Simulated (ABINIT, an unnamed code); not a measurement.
# A GW chain in ABINIT: Cu2WS4 (P-42m), part 3 of 3

How does a plane-wave GW calculation on Cu2WS4 (P-42m) run from the first input to the gap?

ABINIT 10.8.3; LDA and many-body steps on it, plane waves. Known limits of the many-body steps: not at the basis limit; d shell near the gap, gap tends to lie low; no spin-orbit coupling; coarse k mesh.

So far. Step 3 (Bands along the symmetry lines): The gap is 1.373 eV, as in the run before at this level. Step 4 (Empty states on the mesh, 2×2×2 mesh, 403 bands): On this mesh the gap is 1.373 eV.

In doubt: a PseudoDojo file used here is known to give poor structures and forces, which bears on pressures, cells, forces and phonons.

### Step 5. Screening, 2×2×2 mesh, 367 bands, screening to 217.7 eV

The RPA dielectric matrix is built and inverted for each q.

This step: RPA screening on LDA, plane waves, norm-conserving pseudopotentials.

Input file run.abi:

```
acell 3*1.0 Angstrom
rprim 
  5.414008660000 0.000000000000 0.000000000000
  0.000000000000 5.414008660000 0.000000000000
  0.000000000000 0.000000000000 5.483928590000
ntypat 3
znucl 29 74 16
natom 7
typat 1 1 2 3 3 3 3
xred 
  0.000000000000 0.500000000000 0.000000000000
  0.500000000000 0.000000000000 0.000000000000
  0.000000000000 0.000000000000 0.000000000000
  0.238152940000 0.761847060000 0.235190380000
  0.761847060000 0.761847060000 0.764809620000
  0.238152940000 0.238152940000 0.764809620000
  0.761847060000 0.238152940000 0.235190380000
pp_dirpath "pseudos"
pseudos "Cu.upf, W.upf, S.upf"
ecut 38
ngkpt 2 2 2
nshiftk 1
shiftk 0 0 0
kptopt 1
chksymbreak 0
istwfk *1
occopt 1
irdwfk 1
optdriver 3
nband 367
ecuteps 8
inclvkb 2
awtr 1
symchi 1
indata_prefix "in"
outdata_prefix "out"
tmpdata_prefix "tmp"
```

Command:

```
$ OMP_NUM_THREADS=1 mpirun -n 4 abinit run.abi > log
```

Numbers of over 12 decimals in the logs are rounded to 6 here.

Log:

```text
.Version 10.8.3 of ABINIT. v10.8.2 released Aug 2026.

 Symmetries : space group P-4 2 m (#111); Bravais tP (primitive tetrag.)
[... echo of the input left out ...]
== DATASET  1 ==================================================================
-   mpi_nproc: 4, omp_nthreads: 1 (-1 if OMP is not activated)

--- !DatasetInfo
iteration_state: {dtset: 1, }
dimensions: {natom: 7, nkpt: 6, mband: 367, nsppol: 1, nspinor: 1, nspden: 1, mpw: 12168, }
cutoff_energies: {ecut:  38.0, pawecutdg:  -1.0, }
electrons: {nelect:   7.60000000E+01, charge:   0.00000000E+00, occopt:   1.00000000E+00, tsmear:   1.00000000E-02, }

 SCREENING: Calculation of the susceptibility and dielectric matrices

 Based on a program developped by R.W. Godby, V. Olevano, G. Onida, and L. Reining.
 Incorporated in ABINIT by V. Olevano, G.-M. Rignanese, and M. Torrent.
.Using double precision arithmetic ; gwpc =  8

[... cell and pseudopotentials left out ...]
--------------------------------------------------------------------------------

 ==== K-mesh for the wavefunctions ====
 Number of points in the irreducible wedge :     6
[... list of points left out ...]
 Together with  8 symmetry operations and time-reversal symmetry
 yields     8 points in the full Brillouin Zone.

 ==== Q-mesh for the screening function ====
 Number of points in the irreducible wedge :     6
[... list of points left out ...]
 Together with  8 symmetry operations and time-reversal symmetry
 yields     8 points in the full Brillouin Zone.

 setmesh: FFT mesh size selected  =    45x   45x   45
          total number of points  =        91125

 vcoul_init : cutoff-mode = AUXILIARY_FUNCTION
 q-points for optical limit:   1
     1)      0.000010    0.000020    0.000030

- screening: taking advantage of time-reversal symmetry
- Maximum band index for partially occupied states nbvw = 38
- Remaining bands to be divided among processors   nbcw = 329
- Number of bands treated by each node ~82

 Number of electrons calculated from density =   76.0000; Expected =   76.0000
 average of density, n =  0.070063
 r_s =    1.5048
 omega_plasma =   25.5328 [eV]

 calculating chi0 at frequencies [eV] :
  1    0.000000E+00    0.000000E+00
  2    0.000000E+00    2.553285E+01

--------------------------------------------------------------------------------
  q-point number  1        q = ( 0.000000, 0.000000, 0.000000) [r.l.u.]
--------------------------------------------------------------------------------
[... chi0 elements left out ...]
 For q-point:  0.000010 0.000020 0.000030
  dielectric constant =   4.9451
  dielectric constant without local fields =   7.3821

  Average fulfillment of the sum rule on Im[epsilon] for q-point    1 :     61.95  [%]
[... wings left out ...]
  q-point number  2        q = ( 0.500000, 0.000000, 0.000000) [r.l.u.]
--------------------------------------------------------------------------------
[... chi0 elements left out ...]
  Average fulfillment of the sum rule on Im[epsilon] for q-point    2 :     64.94  [%]

 [... 4 further q-points ...]
```

Numbers from this step:

- ε∞ with local fields, on this mesh, along the program's q direction: 4.945
- the same without local fields: 7.382
- plasma frequency: 25.53 eV
- plane waves in the screening matrix: 1197

Local fields lower ε∞ by 33 %. On a Γ-centred mesh this coarse the value itself is usually too large, while a short band sum pulls it down.

### Step 6. Self-energy, 2×2×2 mesh, 367 bands, screening to 217.7 eV

The self-energy is evaluated for the states that the input lists, and the levels follow from it, in one-shot runs by the linearised quasiparticle equation.

This step: G0W0 on LDA, plane waves, norm-conserving pseudopotentials.

Edit run.abi of step 5 so:

```diff
@@ -28,8 +28,19 @@
 irdwfk 1
-optdriver 3
+optdriver 4
 nband 367
+gwcalctyp 0
+ecutsigx 38
+symsigma 1
+nkptgw 3
+kptgw 
+  0.5000000000 0.5000000000 0.5000000000
+  0.5000000000 0.0000000000 0.0000000000
+  0.0000000000 0.0000000000 0.0000000000
+bdgw 
+  36 40
+  37 40
+  36 40
 ecuteps 8
-inclvkb 2
-awtr 1
-symchi 1
+irdscr 1
+ppmodel 1
 indata_prefix "in"
```

Log:

```text
.Version 10.8.3 of ABINIT. v10.8.2 released Aug 2026.

 Symmetries : space group P-4 2 m (#111); Bravais tP (primitive tetrag.)
[... echo of the input left out ...]
== DATASET  1 ==================================================================
-   mpi_nproc: 4, omp_nthreads: 1 (-1 if OMP is not activated)

--- !DatasetInfo
iteration_state: {dtset: 1, }
dimensions: {natom: 7, nkpt: 6, mband: 367, nsppol: 1, nspinor: 1, nspden: 1, mpw: 12168, }
cutoff_energies: {ecut:  38.0, pawecutdg:  -1.0, }
electrons: {nelect:   7.60000000E+01, charge:   0.00000000E+00, occopt:   1.00000000E+00, tsmear:   1.00000000E-02, }

 SIGMA: Calculation of the GW corrections

 Based on a program developped by R.W. Godby, V. Olevano, G. Onida, and L. Reining.
 Incorporated in ABINIT by V. Olevano, G.-M. Rignanese, and M. Torrent.
.Using double precision arithmetic ; gwpc =  8

[... cell and pseudopotentials left out ...]
--------------------------------------------------------------------------------

 ==== K-mesh for the wavefunctions ====
 Number of points in the irreducible wedge :     6
[... list of points left out ...]
 Together with  8 symmetry operations and time-reversal symmetry
 yields     8 points in the full Brillouin Zone.

 ==== Q-mesh for screening function ====
 Number of points in the irreducible wedge :     6
[... list of points left out ...]
 Together with  8 symmetry operations and time-reversal symmetry
 yields     8 points in the full Brillouin Zone.

 vcoul_init : cutoff-mode = AUXILIARY_FUNCTION
 q-points for optical limit:   1
     1)      0.000010    0.000020    0.000030
 setmesh: FFT mesh size selected  =    60x   60x   60
          total number of points  =       216000

 Number of electrons calculated from density =   76.0000; Expected =   76.0000
 average of density, n =  0.070063
 r_s =    1.5048
 omega_plasma =   25.5328 [eV]

 === KS Band Gaps ===
  >>>> For spin  1
   Minimum direct gap =   1.7352 [eV], located at k-point      :   0.5000  0.0000  0.0000
   Fundamental gap    =   1.3733 [eV], Top of valence bands at :   0.5000  0.5000  0.5000
                                       Bottom of conduction at :   0.5000  0.0000  0.0000
 SIGMA fundamental parameters:
 PLASMON POLE MODEL  1
 number of plane-waves for SigmaX                12149
 number of plane-waves for SigmaC and W           1197
 number of plane-waves for wavefunctions         12149
 number of bands                                   367
 number of independent spin polarizations            1
 number of spinorial components                      1
 number of k-points in IBZ                           6
 number of q-points in IBZ                           6
 number of symmetry operations                       8
 number of k-points in BZ                            8
 number of q-points in BZ                            8
 number of frequencies for dSigma/dE                 9
 frequency step for dSigma/dE [eV]                0.25
 number of omega for Sigma on real axis              0
 max omega for Sigma on real axis  [eV]           0.00
 zcut for avoiding poles [eV]                     0.10

 EPSILON^-1 parameters (SCR file):
 dimension of the eps^-1 matrix on file           1197
 dimension of the eps^-1 matrix used              1197
 number of plane-waves for wavefunctions         12149
 number of bands                                   367
 number of q-points in IBZ                           6
 number of frequencies                               2
 number of real frequencies                          1
 number of imag frequencies                          1

 matrix elements of self-energy operator (all in [eV])

 Perturbative Calculation

--- !SelfEnergy_ee
iteration_state: {dtset: 1, }
kpoint     : [   0.500,    0.500,    0.500, ]
spin       : 1
KS_gap     :    2.184
QP_gap     :    3.371
Delta_QP_KS:    1.187
data: !SigmaeeData |
     Band     E0 <VxcDFT>   SigX SigC(E0)      Z dSigC/dE  Sig(E)    E-E0       E
       36   3.515 -19.428 -23.314   3.297   0.757  -0.322 -19.874  -0.446   3.069
       37   3.515 -19.428 -23.314   3.297   0.757  -0.322 -19.874  -0.446   3.069
       38   3.524 -21.296 -25.545   3.796   0.754  -0.327 -21.638  -0.342   3.182
       39   5.707 -17.164 -13.204  -2.870   0.776  -0.289 -16.319   0.846   6.553
       40   5.717 -15.565 -11.200  -3.288   0.776  -0.289 -14.729   0.836   6.553

--- !SelfEnergy_ee
iteration_state: {dtset: 1, }
kpoint     : [   0.500,    0.000,    0.000, ]
spin       : 1
KS_gap     :    1.735
QP_gap     :    3.079
Delta_QP_KS:    1.344
data: !SigmaeeData |
     Band     E0 <VxcDFT>   SigX SigC(E0)      Z dSigC/dE  Sig(E)    E-E0       E
       37   3.056 -20.041 -24.382   3.814   0.753  -0.328 -20.438  -0.397   2.659
       38   3.162 -19.022 -23.017   3.400   0.756  -0.322 -19.472  -0.450   2.712
       39   4.897 -16.720 -12.928  -2.651   0.784  -0.276 -15.826   0.895   5.791
       40   5.525 -18.066 -13.289  -3.342   0.774  -0.293 -16.956   1.109   6.635

--- !SelfEnergy_ee
iteration_state: {dtset: 1, }
kpoint     : [   0.000,    0.000,    0.000, ]
spin       : 1
KS_gap     :    1.966
QP_gap     :    3.280
Delta_QP_KS:    1.313
data: !SigmaeeData |
     Band     E0 <VxcDFT>   SigX SigC(E0)      Z dSigC/dE  Sig(E)    E-E0       E
       36   2.702 -23.088 -27.970   4.605   0.743  -0.346 -23.294  -0.206   2.497
       37   2.702 -23.088 -27.970   4.605   0.743  -0.346 -23.294  -0.206   2.497
       38   3.097 -21.749 -26.254   4.138   0.749  -0.334 -22.024  -0.276   2.821
       39   5.063 -17.274 -12.934  -3.009   0.779  -0.283 -16.237   1.037   6.101
       40   5.239 -19.478 -15.276  -2.742   0.775  -0.290 -18.346   1.132   6.371

== END DATASET(S) ==============================================================
================================================================================

 -outvars: echo values of variables after computation  --------
           etotal      0.0000000000E+00
            nband         367
             nkpt           6
          spgroup         111
 [... the other variables as echoed above ...]

 Calculation completed.
```

This step gave:

```yaml
g0w0_gap_on_the_points_computed: 2.609 eV
starting_gap_on_the_mesh: 1.373 eV
k_of_the_valence_top: 0.5, 0.5, 0.5
k_of_the_conduction_bottom: 0.5, 0, 0
z_at_the_valence_top: 0.754
z_at_the_conduction_bottom: 0.784
least_direct_g0w0_gap_on_the_computed_points: 3.079 eV
```

The gap on the mesh goes from 1.37 eV to 2.61 eV, a correction of +1.24 eV.

Limits: finite bands, cutoff and mesh; d shell near the gap, gap tends to lie low; no spin-orbit coupling; coarse k mesh. v1 is the top filled band, c1 the lowest empty one. Levels before and after the correction, in eV, zero at the valence-band top of each column:

|  | conduction bottom | valence top |
| --- | --- | --- |
| Kohn-Sham | 1.37 | 0.00 |
| G0W0 | 2.61 | 0.00 |

|  | level | energy (eV) |
| --- | --- | --- |
| Kohn-Sham | (0.5 0.5 0.5) v3-v2 | -0.009 |
| Kohn-Sham | (0.5 0.5 0.5) v1 | 0.000 |
| Kohn-Sham | (0.5 0.5 0.5) c1 | 2.184 |
| Kohn-Sham | (0.5 0.5 0.5) c2 | 2.194 |
| Kohn-Sham | (0.5 0 0) v2 | -0.467 |
| Kohn-Sham | (0.5 0 0) v1 | -0.362 |
| Kohn-Sham | (0.5 0 0) c1 | 1.373 |
| Kohn-Sham | (0.5 0 0) c2 | 2.002 |
| G0W0 | (0.5 0.5 0.5) v3-v2 | -0.113 |
| G0W0 | (0.5 0.5 0.5) v1 | 0.000 |
| G0W0 | (0.5 0.5 0.5) c1 | 3.371 |
| G0W0 | (0.5 0.5 0.5) c2 | 3.371 |
| G0W0 | (0.5 0 0) v2 | -0.523 |
| G0W0 | (0.5 0 0) v1 | -0.470 |
| G0W0 | (0.5 0 0) c1 | 2.609 |
| G0W0 | (0.5 0 0) c2 | 3.453 |

### Step 8. Results

```yaml
lda_gap: 1.37 eV, indirect
g0w0_gap_on_the_mesh: 2.61 eV
gw_settings: 2×2×2 mesh, 367 bands, screening to 217.7 eV, Godby-Needs plasmon pole
known_limits: not at the basis limit; d shell near the gap, gap tends to lie low; no spin-orbit coupling; coarse k mesh
```

G0W0 moves the gap on the mesh from 1.37 eV to 2.61 eV (+1.24 eV), with Z of 0.75 and 0.78 at the edges. Local fields lower the RPA ε∞ on this mesh from 7.38 to 4.95; a Γ-centred mesh this coarse tends to raise both, most where the direct gap is narrow, while a short band sum lowers them. Only 3 of the mesh's irreducible points were corrected, so a valley elsewhere could overtake. Bands and cutoff are finite, so the gap is not at the basis limit. The miss can reach some tenths of an eV and take either sign; the mesh is an error of its own. In the G0W0 run levels were corrected at 3 k points alone, so a gap called «on the mesh» is the least over those, and an edge elsewhere would be missed. The 2×2×2 mesh is coarse for this cell, which bears on the long-range parts of exchange and screening. A d shell, filled or nearly so, lies near the gap. One-shot GW converges very slowly in bands there, not always from below, and on a semilocal start the gap tends to come out low; starts rich in exact exchange can overshoot instead. The many-body steps are scalar-relativistic: spin-orbit coupling is not in them.

[Paths, hosts, dates, memory and timing lines, banners, echoed tables and standing remarks are left out of the program output.]

[Logs are printed without paths, hosts, clocks, repeated set-up lines and the standing remarks that a program may print on its own settings, such as how far it seeks lower states.]

[Runs of the session that timed out or met a known fault of the program may be left out.]

[Hosts, paths, dates, database ids (printed as entryN), source tags and the programs' standing remarks are cut or masked in the printed files.]

[G0W0 gaps are taken among the corrected bands and points alone; a level outside them can change the order at an edge.]

[Where the unnamed code stands beside ABINIT at settings called matched, ABINIT's density can come from a denser mesh and the files from another edition; pairs whose starting gaps differed by over 0.03 eV were left out, so agreement reads better than it is.]
